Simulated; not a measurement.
# Angle-resolved view of the (100) face of wurtzite AlN (28-atom slab)

Aim: the bands that angle-resolved photoemission would see on the (100) face of wurtzite AlN (28-atom slab), and the vacuum level.

Calculated with an electronic-structure code; DFT, PBEsol, plane-wave PAW, scalar-relativistic; PAW set soft_1.

## Step 1: Set-up

The cell holds 28 atoms: 14 Al and 14 N. Its edges and angles: a = 3.113 Å, b = 4.981 Å, c = 30.074 Å, α = 90.0°, β = 90.0°, γ = 90.0°. It derives from AlN. How the cell was made: stoichiometric; both faces alike; atoms in the cell: 28. Regions: L1, 2 atoms (1 Al and 1 N); L2, 2 atoms (1 Al and 1 N); L3, 2 atoms (1 Al and 1 N); mid, 4 atoms (2 Al and 2 N); rest, 18 atoms (9 Al and 9 N). Vacuum lies along c.

Coordinates:

```xyz
28
Lattice="3.1130 0.0000 0.0000 0.0000 4.9810 0.0000 0.0000 0.0000 30.0743" Properties=species:S:1:pos:R:3
Al    1.5565    2.4905   23.5743
N     1.5565    0.5977   23.5743
Al    3.1130    0.0000   22.6756
N     3.1130    3.0882   22.6756
Al    3.1130    2.4905   20.8783
N     3.1130    0.5977   20.8783
Al    1.5565    0.0000   19.9797
N     1.5565    3.0882   19.9797
Al    1.5565    2.4905   18.1824
N     1.5565    0.5977   18.1824
Al    3.1130    0.0000   17.2837
N     3.1130    3.0882   17.2837
Al    3.1130    2.4905   15.4865
N     3.1130    0.5977   15.4865
Al    1.5565    0.0000   14.5878
N     1.5565    3.0882   14.5878
Al    1.5565    2.4905   12.7905
N     1.5565    0.5977   12.7905
Al    3.1130    0.0000   11.8919
N     3.1130    3.0882   11.8919
Al    3.1130    2.4905   10.0946
N     3.1130    0.5977   10.0946
Al    1.5565    0.0000    9.1959
N     1.5565    3.0882    9.1959
Al    1.5565    2.4905    7.3986
N     1.5565    0.5977    7.3986
Al    3.1130    0.0000    6.5000
N     3.1130    3.0882    6.5000
```

## Step 2: Relaxing the atoms

Levels and vacuum steps follow bond lengths, so the atoms are relaxed first. 12 atoms are held to stand for the bulk.

Input file input.yaml:

```yaml
crystal:
  lattice:
    - [3.113, 0.0, 0.0]
    - [0.0, 4.981, 0.0]
    - [0.0, 0.0, 30.0742681859]
  atoms:
    - { symbol: Al, position: [0.5, 0.5, 0.78386839] }
    - { symbol: "N", position: [0.5, 0.12, 0.78386839] }
    - { symbol: Al, position: [1.0, 0.0, 0.753987507] }
    - { symbol: "N", position: [1.0, 0.62, 0.753987507] }
    - { symbol: Al, position: [1.0, 0.5, 0.694225741] }
    - { symbol: "N", position: [1.0, 0.12, 0.694225741] }
    - { symbol: Al, position: [0.5, 0.0, 0.664344857] }
    - { symbol: "N", position: [0.5, 0.62, 0.664344857] }
    - { symbol: Al, position: [0.5, 0.5, 0.604583091] }
    - { symbol: "N", position: [0.5, 0.12, 0.604583091] }
    - { symbol: Al, position: [1.0, 0.0, 0.574702208] }
    - { symbol: "N", position: [1.0, 0.62, 0.574702208] }
    - { symbol: Al, position: [1.0, 0.5, 0.514940442] }
    - { symbol: "N", position: [1.0, 0.12, 0.514940442] }
    - { symbol: Al, position: [0.5, 0.0, 0.485059558] }
    - { symbol: "N", position: [0.5, 0.62, 0.485059558] }
    - { symbol: Al, position: [0.5, 0.5, 0.425297792] }
    - { symbol: "N", position: [0.5, 0.12, 0.425297792] }
    - { symbol: Al, position: [1.0, 0.0, 0.395416909] }
    - { symbol: "N", position: [1.0, 0.62, 0.395416909] }
    - { symbol: Al, position: [1.0, 0.5, 0.335655143] }
    - { symbol: "N", position: [1.0, 0.12, 0.335655143] }
    - { symbol: Al, position: [0.5, 0.0, 0.305774259] }
    - { symbol: "N", position: [0.5, 0.62, 0.305774259] }
    - { symbol: Al, position: [0.5, 0.5, 0.246012493] }
    - { symbol: "N", position: [0.5, 0.12, 0.246012493] }
    - { symbol: Al, position: [1.0, 0.0, 0.21613161] }
    - { symbol: "N", position: [1.0, 0.62, 0.21613161] }
kpoints:
  mp_grid: { grid: [8, 4, 1] }
scf:
  occupations: { method: fermi_dirac, width: 0.02 }
  n_extra_bands: 20
hamiltonian:
  xc: pbesol
  pseudopotentials: { kind: paw, paw: { folder: soft_1 }, xc_functional: pbe }
output:
  forces: true
  write_potential: true
  volumetric_format: []
relax:
  f_tol: 0.03
  max_steps: 45
  constraints: [{ sites: [8, 9, 10, 11, 12, 13, 14, 15, 16, 17, 18, 19] }]
```

Command:

```bash
dft run input.yaml --threads 4 --pin off --max-ram 11264MiB --backend cpu --events-out ev --progress --plain --runs-dir out
```

Numbers of over 12 decimals in the logs are rounded to 6 here.

The program printed:

```text
scf.n_extra_bands = 20 over 56 filled bands (N_el = 112.0): the run solves 76 bands
Engine: dft, aarch64-unknown-linux-gnu
Pseudopotentials: kind: paw
Pseudopotential: Al, paw, valence charge 3, recommended cutoff 420 eV (normal), soft_1/Al.paw
Pseudopotential: N, paw, valence charge 5, recommended cutoff 420 eV (normal), soft_1/N.paw
Functional definition: PBEsol
  exchange = pbesol_x
  correlation = pbesol_c
Crystal: 28 atoms, lattice volume = 466.327 Å³
Basis set: ecut = 420 eV, 9111 PW (Γ), exchange–correlation on 48×72×432 points (8 copies of the dense FFT grid, shifted against one another)
Bands: 76, of which v1, the nominal top of the filled ones, is band 56 counted from 1 (55 counted from 0)
Symmetry: 4 space group operations
Space group: Pmn21 (ITA 31), of the structure as read, at distance tolerance 7.8e-5 Å
k-points: 15 of 32 (time reversal used)
Non-local potential: Al, projectors of the file, l = 0: 2, l = 1: 2, l = 2: 1
Non-local potential: N, projectors of the file, l = 0: 2, l = 1: 2, l = 2: 1
PAW form: soft (Blöchl's): semilocal exchange-correlation on the pseudo side does not see the compensation charge
PAW frozen core: Al, regenerated for the run's functional, and the local potential with it (the file was generated under x = pbe(κ = 0.804, μ = 0.219515), c = pbe(β = 0.066725))
PAW frozen core: N, regenerated for the run's functional, and the local potential with it (the file was generated under x = pbe(κ = 0.804, μ = 0.219515), c = pbe(β = 0.066725))
PAW one-centre angular grid: Al, 110 points (default); XC on 64 Gauss nodes
PAW one-centre angular grid: N, 110 points (default); XC on 64 Gauss nodes
Initial density: superposition of atomic densities (neutral atoms: chi_scale 0, normalization atom)
Initial wavefunctions: pseudopotential atomic-orbital guess
Functional: x = pbesol(κ = 0.804, μ = 0.123457), c = pbesol(β = 0.046)
SCF iter   1: F=—  HF=-12712.993471 eV  |F-HF|=—  |Δ(HF+E_count)|=         —  Δρ=1.36e-1  dr2=1.12e2  ethr=3.10e-3  ⟨swp⟩=9.3  Hψ=6105  notcnv=0  defer=56
preconditioner: auto → Resta (q_TF=auto, 2.151 Å⁻¹)  ε∞=2.8  [insulator: Δε(μ)=4.491 eV  Ē_g=13.489 eV  σ=0.020 eV  W_gap=1.00  n_scr=68 (ndim 8)  ℏωp=18.2 eV  f_vac=0.309  D(μ)=0.00/eV (n_scr^D=0)  ε∞_Penn≈2.8  vacuum switching on, ρ_ref=1.3e-2 e/Å³]
SCF iter   2: F=—  HF=-12679.667213 eV  |F-HF|=—  |Δ(HF+E_count)|=    3.33e1  Δρ=4.66e-2  dr2=5.16e0  ethr=3.10e-3  ⟨swp⟩=4.0  Hψ=3019  notcnv=0  defer=217
SCF iter   3: F=—  HF=-12678.401069 eV  |F-HF|=—  |Δ(HF+E_count)|=    1.27e0  Δρ=2.18e-2  dr2=1.56e0  ethr=3.10e-3  ⟨swp⟩=3.0  Hψ=2060  notcnv=0  defer=216
SCF iter   4: F=—  HF=-12678.356278 eV  |F-HF|=—  |Δ(HF+E_count)|=   4.48e-2  Δρ=1.77e-2  dr2=1.66e0  ethr=1.39e-3  ⟨swp⟩=3.7  Hψ=1799  notcnv=0  defer=216
SCF iter   5: F=—  HF=-12678.019240 eV  |F-HF|=—  |Δ(HF+E_count)|=   3.37e-1  Δρ=3.65e-3  dr2=6.90e-2  ethr=1.39e-3  ⟨swp⟩=2.2  Hψ=1723  notcnv=0  defer=216
SCF iter   6: F=—  HF=-12678.011311 eV  |F-HF|=—  |Δ(HF+E_count)|=   7.93e-3  Δρ=7.74e-4  dr2=2.90e-3  ethr=6.16e-5  ⟨swp⟩=5.3  Hψ=2069  notcnv=0  defer=218
SCF iter   7: F=—  HF=-12678.011211 eV  |F-HF|=—  |Δ(HF+E_count)|=   9.96e-5  Δρ=2.05e-4  dr2=1.77e-4  ethr=2.59e-6  ⟨swp⟩=2.1  Hψ=2088  notcnv=0  defer=216
SCF iter   8: F=—  HF=-12678.011343 eV  |F-HF|=—  |Δ(HF+E_count)|=   1.31e-4  Δρ=5.17e-5  dr2=1.39e-5  ethr=1.58e-7  ⟨swp⟩=2.1  Hψ=1738  notcnv=0  defer=216
SCF iter   9: F=-12678.011344 eV  HF=-12678.011347 eV  |F-HF|=2.96e-6  |Δ(HF+E_count)|=   4.79e-6  Δρ=2.85e-5  dr2=4.26e-6  ethr=1.24e-8  ⟨swp⟩=11.9  Hψ=10742  notcnv=0
SCF 1 converged in 9 iterations: F = -12678.011344 eV  dr2 = 4.26e-6
  greatest PAW one-centre occupation: 0.790 electrons in one spin orbital (limit 2), on the N atom at site 25 (counted from 0), in its partial waves of l = 0
relax step   1: F+E_penalty+E_count = -12678.01134437 eV  Δ(F+E_penalty+E_count) = +0.000e0 eV  max|allowed force component| = 1.922e0 eV/Å  Δτ_max = 0.0000 Å  (9 SCF iters, dr2 threshold 2.25e-5 eV, accepted)
Initial density: handed on by an earlier stage of this run
Initial wavefunctions: those handed on with the density
iter 1 solved again at ethr=1.68e-4 eV; its pass at ethr=3.10e-3 eV (dr2=1.88e-1 eV) is discarded
SCF iter   1: F=—  HF=-12678.724821 eV  |F-HF|=—  |Δ(HF+E_count)|=         —  Δρ=5.81e-3  dr2=1.86e-1  ethr=1.68e-4  ⟨swp⟩=2.5  Hψ=4868  notcnv=0  defer=213
preconditioner: auto → Resta (q_TF=auto, 2.151 Å⁻¹)  ε∞=3.4  [insulator: Δε(μ)=2.510 eV  Ē_g=11.668 eV  σ=0.020 eV  W_gap=1.00  n_scr=68 (ndim 8)  ℏωp=18.2 eV  f_vac=0.334  D(μ)=0.00/eV (n_scr^D=0)  ε∞_Penn≈3.4  vacuum switching on, ρ_ref=9.9e-3 e/Å³]
SCF iter   2: F=—  HF=-12678.693463 eV  |F-HF|=—  |Δ(HF+E_count)|=   3.14e-2  Δρ=2.69e-3  dr2=3.75e-2  ethr=1.66e-4  ⟨swp⟩=2.8  Hψ=1699  notcnv=0  defer=213
SCF iter   3: F=—  HF=-12678.690992 eV  |F-HF|=—  |Δ(HF+E_count)|=   2.47e-3  Δρ=1.33e-3  dr2=1.13e-2  ethr=3.35e-5  ⟨swp⟩=2.5  Hψ=2132  notcnv=0  defer=213
SCF iter   4: F=—  HF=-12678.691696 eV  |F-HF|=—  |Δ(HF+E_count)|=   7.05e-4  Δρ=4.32e-4  dr2=1.21e-3  ethr=1.01e-5  ⟨swp⟩=2.9  Hψ=1821  notcnv=0  defer=213
SCF iter   5: F=—  HF=-12678.691890 eV  |F-HF|=—  |Δ(HF+E_count)|=   1.94e-4  Δρ=1.79e-4  dr2=2.49e-4  ethr=1.08e-6  ⟨swp⟩=2.0  Hψ=1790  notcnv=0  defer=213
SCF iter   6: F=-12678.691982 eV  HF=-12678.691968 eV  |F-HF|=1.45e-5  |Δ(HF+E_count)|=   7.78e-5  Δρ=5.38e-5  dr2=1.83e-5  ethr=8.93e-8  ⟨swp⟩=11.0  Hψ=10877  notcnv=0
SCF 2 converged in 6 iterations: F = -12678.691982 eV  dr2 = 1.83e-5
  greatest PAW one-centre occupation: 0.791 electrons in one spin orbital (limit 2), on the N atom at site 25 (counted from 0), in its partial waves of l = 0
relax step   2: F+E_penalty+E_count = -12678.69198243 eV  Δ(F+E_penalty+E_count) = -6.806e-1 eV  max|allowed force component| = 1.077e0 eV/Å  Δτ_max = 0.1729 Å  (6 SCF iters, dr2 threshold 1.00e-4 eV, accepted)
SCF iter   1: F=—  HF=-12679.043860 eV  |F-HF|=—  |Δ(HF+E_count)|=         —  Δρ=7.59e-3  dr2=3.39e-1  ethr=7.97e-4  ⟨swp⟩=4.3  Hψ=2952  notcnv=0  defer=205
preconditioner: auto → Resta (q_TF=auto, 2.151 Å⁻¹)  ε∞=3.4  [insulator: Δε(μ)=3.050 eV  Ē_g=11.734 eV  σ=0.020 eV  W_gap=1.00  n_scr=68 (ndim 8)  ℏωp=18.2 eV  f_vac=0.338  D(μ)=0.00/eV (n_scr^D=0)  ε∞_Penn≈3.4  vacuum switching on, ρ_ref=1.0e-2 e/Å³]
SCF iter   2: F=—  HF=-12678.954034 eV  |F-HF|=—  |Δ(HF+E_count)|=   8.98e-2  Δρ=2.89e-3  dr2=5.04e-2  ethr=3.03e-4  ⟨swp⟩=2.3  Hψ=2064  notcnv=0  defer=214
SCF iter   3: F=—  HF=-12678.943274 eV  |F-HF|=—  |Δ(HF+E_count)|=   1.08e-2  Δρ=1.36e-3  dr2=9.73e-3  ethr=4.50e-5  ⟨swp⟩=2.9  Hψ=1714  notcnv=0  defer=214
SCF iter   4: F=—  HF=-12678.941936 eV  |F-HF|=—  |Δ(HF+E_count)|=   1.34e-3  Δρ=3.53e-4  dr2=6.27e-4  ethr=8.68e-6  ⟨swp⟩=2.0  Hψ=1734  notcnv=0  defer=214
SCF iter   5: F=—  HF=-12678.942096 eV  |F-HF|=—  |Δ(HF+E_count)|=   1.61e-4  Δρ=1.83e-4  dr2=1.80e-4  ethr=5.60e-7  ⟨swp⟩=2.5  Hψ=1943  notcnv=0  defer=214
SCF iter   6: F=-12678.942102 eV  HF=-12678.942103 eV  |F-HF|=1.63e-6  |Δ(HF+E_count)|=   7.06e-6  Δρ=5.00e-5  dr2=1.14e-5  ethr=6.47e-8  ⟨swp⟩=10.7  Hψ=10521  notcnv=0
SCF 3 converged in 6 iterations: F = -12678.942102 eV  dr2 = 1.14e-5
  greatest PAW one-centre occupation: 0.794 electrons in one spin orbital (limit 2), on the N atom at site 27 (counted from 0), in its partial waves of l = 0
relax step   3: F+E_penalty+E_count = -12678.94210165 eV  Δ(F+E_penalty+E_count) = -2.501e-1 eV  max|allowed force component| = 8.213e-1 eV/Å  Δτ_max = 0.1102 Å  (6 SCF iters, dr2 threshold 7.24e-5 eV, accepted)
SCF iter   1: F=—  HF=-12678.992856 eV  |F-HF|=—  |Δ(HF+E_count)|=         —  Δρ=2.31e-3  dr2=3.86e-2  ethr=3.19e-4  ⟨swp⟩=2.9  Hψ=2331  notcnv=0  defer=216
preconditioner: auto → Resta (q_TF=auto, 2.151 Å⁻¹)  ε∞=3.4  [insulator: Δε(μ)=2.830 eV  Ē_g=11.725 eV  σ=0.020 eV  W_gap=1.00  n_scr=68 (ndim 8)  ℏωp=18.2 eV  f_vac=0.337  D(μ)=0.00/eV (n_scr^D=0)  ε∞_Penn≈3.4  vacuum switching on, ρ_ref=1.0e-2 e/Å³]
SCF iter   2: F=—  HF=-12678.981066 eV  |F-HF|=—  |Δ(HF+E_count)|=   1.18e-2  Δρ=9.12e-4  dr2=5.70e-3  ethr=3.44e-5  ⟨swp⟩=2.1  Hψ=1860  notcnv=0  defer=216
SCF iter   3: F=—  HF=-12678.979437 eV  |F-HF|=—  |Δ(HF+E_count)|=   1.63e-3  Δρ=5.53e-4  dr2=1.42e-3  ethr=5.09e-6  ⟨swp⟩=2.0  Hψ=1714  notcnv=0  defer=216
SCF iter   4: F=—  HF=-12678.979148 eV  |F-HF|=—  |Δ(HF+E_count)|=   2.89e-4  Δρ=1.36e-4  dr2=1.16e-4  ethr=1.27e-6  ⟨swp⟩=2.0  Hψ=1754  notcnv=0  defer=216
SCF iter   5: F=-12678.979128 eV  HF=-12678.979144 eV  |F-HF|=1.58e-5  |Δ(HF+E_count)|=   4.28e-6  Δρ=6.70e-5  dr2=2.72e-5  ethr=8.93e-8  ⟨swp⟩=10.7  Hψ=10534  notcnv=0
SCF 4 converged in 5 iterations: F = -12678.979128 eV  dr2 = 2.72e-5
  greatest PAW one-centre occupation: 0.793 electrons in one spin orbital (limit 2), on the N atom at site 27 (counted from 0), in its partial waves of l = 0
relax step   4: F+E_penalty+E_count = -12678.97912818 eV  Δ(F+E_penalty+E_count) = -3.703e-2 eV  max|allowed force component| = 7.567e-2 eV/Å  Δτ_max = 0.0315 Å  (5 SCF iters, dr2 threshold 1.00e-4 eV, accepted)
SCF iter   1: F=—  HF=-12678.981554 eV  |F-HF|=—  |Δ(HF+E_count)|=         —  Δρ=5.99e-4  dr2=2.47e-3  ethr=3.54e-5  ⟨swp⟩=2.9  Hψ=2278  notcnv=0  defer=216
preconditioner: auto → Resta (q_TF=auto, 2.151 Å⁻¹)  ε∞=3.4  [insulator: Δε(μ)=2.800 eV  Ē_g=11.718 eV  σ=0.020 eV  W_gap=1.00  n_scr=68 (ndim 8)  ℏωp=18.2 eV  f_vac=0.337  D(μ)=0.00/eV (n_scr^D=0)  ε∞_Penn≈3.4  vacuum switching on, ρ_ref=1.0e-2 e/Å³]
SCF iter   2: F=—  HF=-12678.980776 eV  |F-HF|=—  |Δ(HF+E_count)|=   7.78e-4  Δρ=2.67e-4  dr2=4.68e-4  ethr=2.21e-6  ⟨swp⟩=2.3  Hψ=1830  notcnv=0  defer=216
SCF iter   3: F=—  HF=-12678.980614 eV  |F-HF|=—  |Δ(HF+E_count)|=   1.63e-4  Δρ=1.12e-4  dr2=6.28e-5  ethr=4.18e-7  ⟨swp⟩=2.0  Hψ=1685  notcnv=0  defer=216
SCF iter   4: F=—  HF=-12678.980343 eV  |F-HF|=—  |Δ(HF+E_count)|=   2.70e-4  Δρ=3.10e-5  dr2=5.07e-6  ethr=5.61e-8  ⟨swp⟩=2.0  Hψ=1751  notcnv=0  defer=216
SCF iter   5: F=—  HF=-12678.980344 eV  |F-HF|=—  |Δ(HF+E_count)|=   3.86e-7  Δρ=9.99e-6  dr2=6.29e-7  ethr=4.52e-9  ⟨swp⟩=2.1  Hψ=1831  notcnv=0  defer=216
SCF iter   6: F=—  HF=-12678.980344 eV  |F-HF|=—  |Δ(HF+E_count)|=   1.75e-7  Δρ=4.88e-6  dr2=1.32e-7  ethr=8.93e-11  ⟨swp⟩=10.2  Hψ=8363  notcnv=0
SCF iter   7: F=-12678.980344 eV  HF=-12678.980344 eV  |F-HF|=3.55e-9  |Δ(HF+E_count)|=   2.53e-8  Δρ=1.64e-6  dr2=1.71e-8  ethr=8.93e-11  ⟨swp⟩=9.5  Hψ=7596  notcnv=0
SCF 5 converged in 7 iterations: F = -12678.980344 eV  dr2 = 1.71e-8
relax step   5: F+E_penalty+E_count = -12678.98034372 eV  Δ(F+E_penalty+E_count) = -1.216e-3 eV  max|allowed force component| = 6.300e-2 eV/Å  Δτ_max = 0.0071 Å  (7 SCF iters, accepted)
SCF iter   1: F=—  HF=-12678.981221 eV  |F-HF|=—  |Δ(HF+E_count)|=         —  Δρ=2.40e-4  dr2=3.63e-4  ethr=4.00e-6  ⟨swp⟩=2.3  Hψ=2400  notcnv=0  defer=216
preconditioner: auto → Resta (q_TF=auto, 2.151 Å⁻¹)  ε∞=3.4  [insulator: Δε(μ)=2.806 eV  Ē_g=11.713 eV  σ=0.020 eV  W_gap=1.00  n_scr=68 (ndim 8)  ℏωp=18.2 eV  f_vac=0.337  D(μ)=0.00/eV (n_scr^D=0)  ε∞_Penn≈3.4  vacuum switching on, ρ_ref=9.9e-3 e/Å³]
SCF iter   2: F=—  HF=-12678.981117 eV  |F-HF|=—  |Δ(HF+E_count)|=   1.04e-4  Δρ=1.11e-4  dr2=6.92e-5  ethr=3.24e-7  ⟨swp⟩=2.3  Hψ=1899  notcnv=0  defer=216
SCF iter   3: F=—  HF=-12678.980832 eV  |F-HF|=—  |Δ(HF+E_count)|=   2.85e-4  Δρ=4.67e-5  dr2=1.02e-5  ethr=6.17e-8  ⟨swp⟩=2.0  Hψ=1725  notcnv=0  defer=216
SCF iter   4: F=—  HF=-12678.980830 eV  |F-HF|=—  |Δ(HF+E_count)|=   1.60e-6  Δρ=1.70e-5  dr2=1.84e-6  ethr=9.12e-9  ⟨swp⟩=2.0  Hψ=1759  notcnv=0  defer=216
SCF iter   5: F=—  HF=-12678.980830 eV  |F-HF|=—  |Δ(HF+E_count)|=   5.92e-8  Δρ=4.75e-6  dr2=1.70e-7  ethr=1.64e-9  ⟨swp⟩=2.0  Hψ=1608  notcnv=0  defer=216
SCF iter   6: F=-12678.980830 eV  HF=-12678.980830 eV  |F-HF|=2.90e-9  |Δ(HF+E_count)|=   3.84e-8  Δρ=1.97e-6  dr2=2.30e-8  ethr=8.93e-11  ⟨swp⟩=10.0  Hψ=8048  notcnv=0
SCF 6 converged in 6 iterations: F = -12678.980830 eV  dr2 = 2.30e-8
relax step   6: F+E_penalty+E_count = -12678.98082989 eV  Δ(F+E_penalty+E_count) = -4.862e-4 eV  max|allowed force component| = 2.746e-3 eV/Å  Δτ_max = 0.0044 Å  (6 SCF iters, accepted)
NSCF: frozen V_eff on 15 k-points
the band table was solved once a step of the walk had ended and its energy, with any forces and stress, was formed, with the checks that follow a solve (8396 applications of the Hamiltonian). They found nothing against the state; the energy, forces and stress were not computed again (output.eigenvalues in the input reference)
WARN: The output density's exchange-correlation potential varies sharply where the density is thin. Do not read a vacuum level from v_tot or v_xc, or from such a field of the output density. On a cell that repeats whose density bears no net charge and no dipole along the vacuum's axis use v_es (v_loc + v_h of the components); under efield.dipole_correction with no amplitude use v_es + v_field, which holds any externa [...]
SCF converged after 6 iterations
Free energy (F): -12678.980830 eV
Harris-Foulkes:  -12678.980830 eV  (|F-HF|=2.90e-9)
Internal energy: -12678.980830 eV  (E = F + TS)
E sigma→0 (E₀):  -12678.980830 eV
Fermi energy:    3.904898 eV
--- Per-component energies (eV) ---
  E_band       = -333.531759
  E_kinetic    = 2179.323456
  E_local      = -55135.414149  (includes V_loc(G=0)·N_el)
  E_nonlocal   = 630.210861
  E_hartree    = 26908.678353
  E_xc         = -1369.124137
  E_vxc        = -1487.130580  (∫ρ·V_xc dr)
  E_paw        = -8125.391691  (= ΣΔE_a)
  E_vpaw       = -337.908604  (= ΣTr[D̂ρ^β])
  E_aug_tail   = 0.011790  (compensation charges beyond the density's cutoff)
  E_ewald      = 22232.063356
  E_core_change = 0.661330  (= ΣΔE_core)
  E_smearing   = -0.000000  (= −TS)
  E_closure    = -0.000000  (closes the sum)
  Σ components = -12678.980830   (vs F -12678.980830, Δ=0.00e0)
--- Forces (eV/Å), atoms counted from 1 ---
  atom   1  Al     0.00000000    -0.00120085    -0.00011104
  atom   2  N      0.00000000     0.00138238    -0.00221908
  atom   3  Al     0.00000000    -0.00072448    -0.00030626
  atom   4  N      0.00000000    -0.00007097    -0.00014162
  atom   5  Al     0.00000000     0.00035145     0.00189159
  atom   6  N     -0.00000000     0.00142526     0.00083982
  atom   7  Al     0.00000000    -0.00078050     0.00208261
  atom   8  N      0.00000000    -0.00227418    -0.00274648
  atom   9  Al     0.00000000     0.09197319    -0.11112561
  atom  10  N      0.00000000    -0.11956462    -0.00957761
  atom  11  Al     0.00000000     0.16552636     0.05610599
  atom  12  N     -0.00000000    -0.12581630     0.05234588
  atom  13  Al    -0.00000000     0.12231942    -0.01042671
  atom  14  N     -0.00000000    -0.13252516    -0.02238376
  atom  15  Al    -0.00000000     0.12231942     0.01042671
  atom  16  N     -0.00000000    -0.13252516     0.02238376
  atom  17  Al     0.00000000     0.16552636    -0.05610599
  atom  18  N     -0.00000000    -0.12581630    -0.05234588
  atom  19  Al     0.00000000     0.09197319     0.11112561
  atom  20  N      0.00000000    -0.11956462     0.00957761
  atom  21  Al     0.00000000    -0.00078050    -0.00208261
  atom  22  N      0.00000000    -0.00227418     0.00274648
  atom  23  Al     0.00000000     0.00035145    -0.00189159
  atom  24  N     -0.00000000     0.00142526    -0.00083982
  atom  25  Al     0.00000000    -0.00072448     0.00030626
  atom  26  N      0.00000000    -0.00007097     0.00014162
  atom  27  Al     0.00000000    -0.00120085     0.00011104
  atom  28  N      0.00000000     0.00138238     0.00221908
  max |Σ_I F_I| component: 4.20e-5 eV/Å
--- Band table (eV; the first three rows and the last of 15) ---
  k-point 0: bands = [... 52 lower, 2.1768, 2.1782, 2.3517, 2.3600, 5.2822, 5.3333, 6.7248, 7.4665, ... 16 higher]
  k-point 1: bands = [... 52 lower, 2.0905, 2.0939, 2.2835, 2.3004, 5.7228, 5.7319, 7.1394, 7.3432, ... 16 higher]
  k-point 2: bands = [... 52 lower, 1.9971, 1.9971, 2.3074, 2.3074, 5.9038, 5.9038, 7.3835, 7.3835, ... 16 higher]
  k-point 14: bands = [... 52 lower, 1.3517, 1.3517, 2.4760, 2.4760, 6.4182, 6.4182, 7.4612, 7.4612, ... 16 higher]
--- Relaxed structure (6 steps of the walk, 6 accepted, 0 SCFs on fresh bases) ---
  F+E_penalty+E_count = -12678.98082989 eV   max|allowed force component| = 2.746e-3 eV/Å
  atoms:
    - { symbol: Al, position: [0.5, 0.475705, 0.775375] }
    - { symbol: N, position: [0.5, 0.123410, 0.782578] }
    - { symbol: Al, position: [1.0, 0.00787331, 0.756695] }
    - { symbol: N, position: [1.0, 0.625711, 0.754227] }
    - { symbol: Al, position: [1.0, 0.498986, 0.693050] }
    - { symbol: N, position: [1.0, 0.119359, 0.694212] }
    - { symbol: Al, position: [0.5, 0.00382436, 0.664810] }
    - { symbol: N, position: [0.5, 0.620456, 0.664421] }
    - { symbol: Al, position: [0.5, 0.5, 0.604583091] }
    - { symbol: N, position: [0.5, 0.120000, 0.604583091] }
    - { symbol: Al, position: [1.0, 0.0, 0.574702208] }
    - { symbol: N, position: [1.0, 0.62, 0.574702208] }
    - { symbol: Al, position: [1.0, 0.5, 0.514940442] }
    - { symbol: N, position: [1.0, 0.120000, 0.514940442] }
    - { symbol: Al, position: [0.5, 0.0, 0.485060] }
    - { symbol: N, position: [0.5, 0.62, 0.485060] }
    - { symbol: Al, position: [0.5, 0.5, 0.425297792] }
    - { symbol: N, position: [0.5, 0.120000, 0.425297792] }
    - { symbol: Al, position: [1.0, 0.0, 0.395416909] }
    - { symbol: N, position: [1.0, 0.62, 0.395416909] }
    - { symbol: Al, position: [1.0, 0.503824, 0.335190] }
    - { symbol: N, position: [1.0, 0.120456, 0.335579] }
    - { symbol: Al, position: [0.5, -0.00101353, 0.306950] }
    - { symbol: N, position: [0.5, 0.619359, 0.305788] }
    - { symbol: Al, position: [0.5, 0.507873, 0.243305] }
    - { symbol: N, position: [0.5, 0.125711, 0.245773] }
    - { symbol: Al, position: [1.0, -0.024295, 0.224625] }
    - { symbol: N, position: [1.0, 0.623410, 0.217422] }
```

The job ended after 76 s (4 threads of Arm Neoverse V2, shared host; peak memory 1.2 GiB).

(Part 1 of 3 ends here.)

[Logs are printed without paths, hosts, clocks, repeated set-up lines and the standing remarks that a program may print on its own settings, such as how far it seeks lower states.]

[Hosts, paths, dates, database ids (printed as entryN), source tags and the programs' standing remarks are cut or masked in the printed files.]

[Maps of the electrostatic potential energy from the program leave out the sawtooth potential of an applied field or a dipole correction, so their vacuum need not be flat; work functions include it.]
